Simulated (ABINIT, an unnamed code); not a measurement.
# NaTaO3 (P4/mbm): changed settings of a GW run in ABINIT

What do changed inputs do to GW on NaTaO3 (P4/mbm)?

Program: ABINIT 10.8.3. Level of theory: LDA and many-body steps on it, plane waves. Results are calculated unless marked as measured.

Report form: the programs' logs are mostly left out.

**1. The structure**

The structure is tetragonal, space group P4/mbm (No. 127). Conventional cell: a = 5.550 Å, b = 5.550 Å, c = 3.933 Å, α = 90.00°, β = 90.00°, γ = 90.00°. Na has 12 O at 2.65 to 2.91 Å nearest. Ta has 6 O at 1.97 Å nearest. O has 2 Ta at 1.97 Å and 4 Na at 2.78 Å nearest. Nearest to O lie 2 Ta at 1.97 Å and 4 Na at 2.65 to 2.91 Å. Farther neighbours and most contacts between anions are not listed.

The cell and positions come from the Crystallography Open Database and are kept as given unless a step says otherwise. Spin-orbit coupling is left out unless a step names it.

**2. Screening, 2×2×4 mesh, 187 bands, screening to 141.5 eV**

This step: ABINIT 10.8.3; RPA screening on LDA, plane waves, norm-conserving pseudopotentials.

The RPA dielectric matrix is built and inverted for each q.

run.abi reads:

```
acell 3*1.0 Angstrom
rprim 
  5.550300000000 0.000000000000 0.000000000000
  0.000000000000 5.550300000000 0.000000000000
  0.000000000000 0.000000000000 3.933500000000
ntypat 3
znucl 11 73 8
natom 10
typat 1 1 2 2 3 3 3 3 3 3
xred 
  0.000000000000 0.500000000000 0.500000000000
  0.500000000000 0.000000000000 0.500000000000
  0.000000000000 0.000000000000 0.000000000000
  0.500000000000 0.500000000000 0.000000000000
  0.000000000000 0.000000000000 0.500000000000
  0.500000000000 0.500000000000 0.500000000000
  0.274100000000 0.774100000000 0.000000000000
  0.225900000000 0.274100000000 0.000000000000
  0.725900000000 0.225900000000 0.000000000000
  0.774100000000 0.725900000000 0.000000000000
pp_dirpath "pseudos"
pseudos "Na.upf, Ta.upf, O.upf"
ecut 38
ngkpt 2 2 4
nshiftk 1
shiftk 0 0 0
kptopt 1
chksymbreak 0
istwfk *1
occopt 1
irdwfk 1
optdriver 3
nband 187
ecuteps 5.2
inclvkb 2
awtr 1
symchi 1
indata_prefix "in"
outdata_prefix "out"
tmpdata_prefix "tmp"
```

Command:

```bash
OMP_NUM_THREADS=1 mpirun -n 4 abinit run.abi > log
```

It took 5.1 min on 4 MPI ranks of Arm Neoverse V1, shared host; peak memory 3.4 GiB.

This step gave:

```
ε∞ with local fields, on this mesh, along the program's q direction : 5.648
the same without local fields                                       : 5.949
plasma frequency                                                    : 30.17 eV
plane waves in the screening matrix                                 : 479
```

Local fields lower ε∞ by 5 %. On a Γ-centred mesh this coarse the value itself is usually too large, while a short band sum pulls it down.

**3. Base**

The self-energy is evaluated for the states that the input lists, and the levels follow from it, in one-shot runs by the linearised quasiparticle equation.

This step: G0W0 on LDA, plane waves, norm-conserving pseudopotentials.

run.abi, as its differences from that of step 2:

```diff
@@ -31,8 +31,17 @@
 irdwfk 1
-optdriver 3
+optdriver 4
 nband 187
+gwcalctyp 0
+ecutsigx 38
+symsigma 1
+nkptgw 2
+kptgw 
+  0.0000000000 0.0000000000 0.5000000000
+  0.0000000000 0.0000000000 0.0000000000
+bdgw 
+  39 43
+  38 42
 ecuteps 5.2
-inclvkb 2
-awtr 1
-symchi 1
+irdscr 1
+ppmodel 1
 indata_prefix "in"
```

It took 51 s on 4 MPI ranks; peak memory 2.4 GiB; 3.4 min of CPU time.

This step gave:

```yaml
g0w0_gap_on_the_points_computed: 3.979 eV
starting_gap_on_the_mesh: 2.260 eV
k_of_the_valence_top: 0, 0, 0.5
k_of_the_conduction_bottom: 0, 0, 0
z_at_the_valence_top: 0.772
z_at_the_conduction_bottom: 0.829
least_direct_g0w0_gap_on_the_computed_points: 4.199 eV
```

The gap on the mesh goes from 2.26 eV to 3.98 eV, a correction of +1.72 eV.

**4. Exchange cutoff**

run.abi, as its differences from that of step 3:

```diff
@@ -34,3 +34,3 @@
 gwcalctyp 0
-ecutsigx 38
+ecutsigx 76
 symsigma 1
```

Run time: 54 s. Hardware: 4 MPI ranks; peak memory 2.9 GiB.

Numbers from this step:

```yaml
g0w0_gap_on_the_points_computed: 3.982 eV
starting_gap_on_the_mesh: 2.260 eV
k_of_the_valence_top: 0, 0, 0.5
k_of_the_conduction_bottom: 0, 0, 0
z_at_the_valence_top: 0.772
z_at_the_conduction_bottom: 0.829
least_direct_g0w0_gap_on_the_computed_points: 4.201 eV
```

**5. Screening cutoff above the file's**

run.abi, as its differences from that of step 4:

```diff
@@ -34,3 +34,3 @@
 gwcalctyp 0
-ecutsigx 76
+ecutsigx 38
 symsigma 1
@@ -43,3 +43,3 @@
   38 42
-ecuteps 5.2
+ecuteps 20.8
 irdscr 1
```

It took 52 s on 4 MPI ranks; peak memory 2.4 GiB; 3.5 min of CPU time.

The run ended normally, though the input holds a fault or crude settings.

The fault put into this input: screening cutoff above the file's. It printed a gap of 3.98 eV, the value of the sound run: the program fell back on what its files hold, so an unchanged gap is no proof of convergence.

**6. Side by side**

Times are wall times on 4 MPI ranks of Arm Neoverse V1, shared host, good to a factor of about two. A run's time includes the screening step that it read.

```tsv
run	mesh	bands	screening cutoff (eV)	DFT gap (eV)	gap on the mesh (eV)	direct (eV)	ε∞ used	time
base	2×2×4	187	141.5	2.260	3.979	4.199	5.65	6 min
exchange cutoff	2×2×4	187	141.5	2.260	3.982	4.201	5.65	6 min
```

**7. What came out**

| Quantity | Value |
| --- | --- |
| base | 3.979 eV |
| exchange cutoff | 3.982 eV |
| known limits | not at the basis limit; no spin-orbit coupling; coarse k mesh |

Exchange cutoff: +0.003 eV against base (keys changed: ecutsigx). Bands and cutoff are finite, so the gap is not at the basis limit. The miss can reach some tenths of an eV and take either sign; the mesh is an error of its own. In the G0W0 runs levels were corrected at 2 k points alone, so a gap called «on the mesh» is the least over those, and an edge elsewhere would be missed. The 2×2×4 mesh is coarse for this cell, which bears on the long-range parts of exchange and screening. The many-body steps are scalar-relativistic: spin-orbit coupling is not in them.

[Paths, hosts, dates, memory and timing lines, banners, echoed tables and standing remarks are left out of the program output.]

[Logs are printed without paths, hosts, clocks, repeated set-up lines and the standing remarks that a program may print on its own settings, such as how far it seeks lower states.]

[Runs of the session that timed out or met a known fault of the program may be left out.]

[Hosts, paths, dates, database ids (printed as entryN), source tags and the programs' standing remarks are cut or masked in the printed files.]

[G0W0 gaps are taken among the corrected bands and points alone; a level outside them can change the order at an edge.]

[Where the unnamed code stands beside ABINIT at settings called matched, ABINIT's density can come from a denser mesh and the files from another edition; pairs whose starting gaps differed by over 0.03 eV were left out, so agreement reads better than it is.]
